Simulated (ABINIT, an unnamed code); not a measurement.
# Calculated records

### NbB2 (P6/mmm): zone-centre phonons

The structure is hexagonal, space group P6/mmm (No. 191). The conventional cell has a = 3.072 Å, b = 3.072 Å, c = 3.280 Å, α = 90.00°, β = 90.00°, γ = 120.00°. Nearest to Nb lie 12 B at 2.42 Å. Nearest to B lie 3 B at 1.77 Å and 6 Nb at 2.42 Å. Farther neighbours are not listed.

```xyz
3
Lattice="3.0719 0.0000 0.0000 -1.5360 2.6604 0.0000 0.0000 0.0000 3.2798" Properties=species:S:1:pos:R:3 pbc="T T T"
Nb    0.0000    0.0000    0.0000
B     0.0000    1.7736    1.6399
B     1.5360    0.8868    1.6399
```

```
method                                                                 : DFT LDA, scalar-relativistic, plane waves, JTH PAW pseudopotentials
program                                                                : ABINIT 10.8.3
settings of one run                                                    : cutoff 18 Ha, 12×12×8 k-mesh, nonlocal form spherical harmonics, Gaussian occupations, smearing width 0.01 Ha, q point (0, 0, 0), tolvrs 1.00e-10
notes                                                                  : The program’s warnings: PAW SPHERES ARE OVERLAPPING!
. In a metal the frequencies hang on the k mesh and the smearing, most of all near Kohn anomalies. The runs are without spin polarisation, although the cell has an odd electron count or an open d or f shell, so a magnetic state was not tested.
space group after relaxation                                           : P6/mmm
volume per atom                                                        : 8.93 Å³
highest optical zone-centre mode (no LO-TO term)                       : 834.6 cm⁻¹
lowest optical zone-centre mode                                        : 444.6 cm⁻¹
imaginary optical modes at the zone centre (no q mesh in this session) : none
```

At the LDA level the optical modes of NbB2 (P6/mmm) at the zone centre run from 445 to 835 cm⁻¹. These are harmonic frequencies at zero temperature: anharmonic shifts and linewidths and thermal expansion are left out.

Wall times in the study that this comes from, which may hold more runs than are used here (LDA, NbB2, 3 atoms), on shared hosts:

| program | run | k-mesh | cutoff | hardware | wall time |
| --- | --- | --- | --- | --- | --- |
| unnamed code | SCF | 6×6×6 | 420 eV | 4 threads of Intel Xeon at 2.70GHz | 0.47 s |
| unnamed code | cell relaxation | 12×12×10 | 420 eV | 4 threads of Intel Xeon at 2.70GHz | 5.7 s |

Each time is that of one step. Some steps read the files of earlier runs, which need not all be listed here.

[Host names and launcher messages were left out of these logs when they were recorded.]

[Logs are printed without paths, hosts, clocks, repeated set-up lines and the standing remarks that a program may print on its own settings, such as how far it seeks lower states.]

[Hosts, paths, dates, database ids (printed as entryN), source tags and the programs' standing remarks are cut or masked in the printed files.]
